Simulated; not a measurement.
In doubt: masses and optical values from hybrid runs of this build are listed as unsure (in some of the runs), which bears on the screening that GW takes from such a start.

Two G0W0 runs on TlGaSe2 (I4/mcm).

Symmetry: I4/mcm, No. 140, tetragonal system. Conventional cell: a = 8.053 Å, b = 8.053 Å, c = 6.417 Å, α = 90.00°, β = 90.00°, γ = 90.00°. Tl has 2 Tl at 3.21 Å and 8 Se at 3.44 Å nearest. Ga has 4 Se at 2.40 Å nearest. Se has 2 Ga at 2.40 Å and 4 Tl at 3.44 Å nearest. Farther neighbours and most contacts between anions are not listed.

```xyz
8
Lattice="-4.0265 4.0265 3.2085 4.0265 -4.0265 3.2085 4.0265 4.0265 -3.2085" Properties=species:S:1:pos:R:3 pbc="T T T"
Tl    0.0000    0.0000    1.6042
Tl    0.0000    0.0000    4.8127
Ga    0.0000    4.0265    1.6042
Ga    4.0265    0.0000    1.6042
Se    1.2643    5.2908    0.0000
Se    2.7622    1.2643    0.0000
Se    2.7622   -1.2643    3.2085
Se    1.2643    2.7622    3.2085
```

The cell and positions come from the Crystallography Open Database and are kept as given unless a step says otherwise. Spin-orbit coupling is left out unless a run names it. PAW set soft_2, made with PBE.

The first (start HSE06, 4×4×4 mesh, 956 empty bands, screening to 160 eV; 1 × NVIDIA H100 80GB HBM3 (shared by 3 runs) with 3 threads of AMD EPYC 7R13 (Zen 3), shared host) gave, on its mesh: starting gap 0.99 eV, G0W0 gap 1.44 eV, RPA ε∞ (mean) 6.81, 3.3 min.

**Question.** The second changes start from HSE06 to PBE and frequency model from contour deformation to plasmon pole. What does it give?

It gave: starting gap 0.46 eV, G0W0 gap 1.12 eV, RPA ε∞ (mean) 8.92, 85 s. The G0W0 gap moves by −0.32 eV, −0.52 eV from the start and +0.20 eV from the correction. Σc changes by +0.18 eV at the valence top and −0.03 eV at the conduction bottom, and Σx − Vxc between them by +0.42 eV.

Limits: not at the basis limit; no spin-orbit coupling.

[Paths, hosts, dates, memory and timing lines, banners, echoed tables and standing remarks are left out of the program output.]

[Logs are printed without paths, hosts, clocks, repeated set-up lines and the standing remarks that a program may print on its own settings, such as how far it seeks lower states.]

[Runs of the session that timed out or met a known fault of the program may be left out.]

[Cells called generated may have been cut or substituted from an entry of the Crystallography Open Database or the Materials Project.]

[Hosts, paths, dates, database ids (printed as entryN), source tags and the programs' standing remarks are cut or masked in the printed files.]
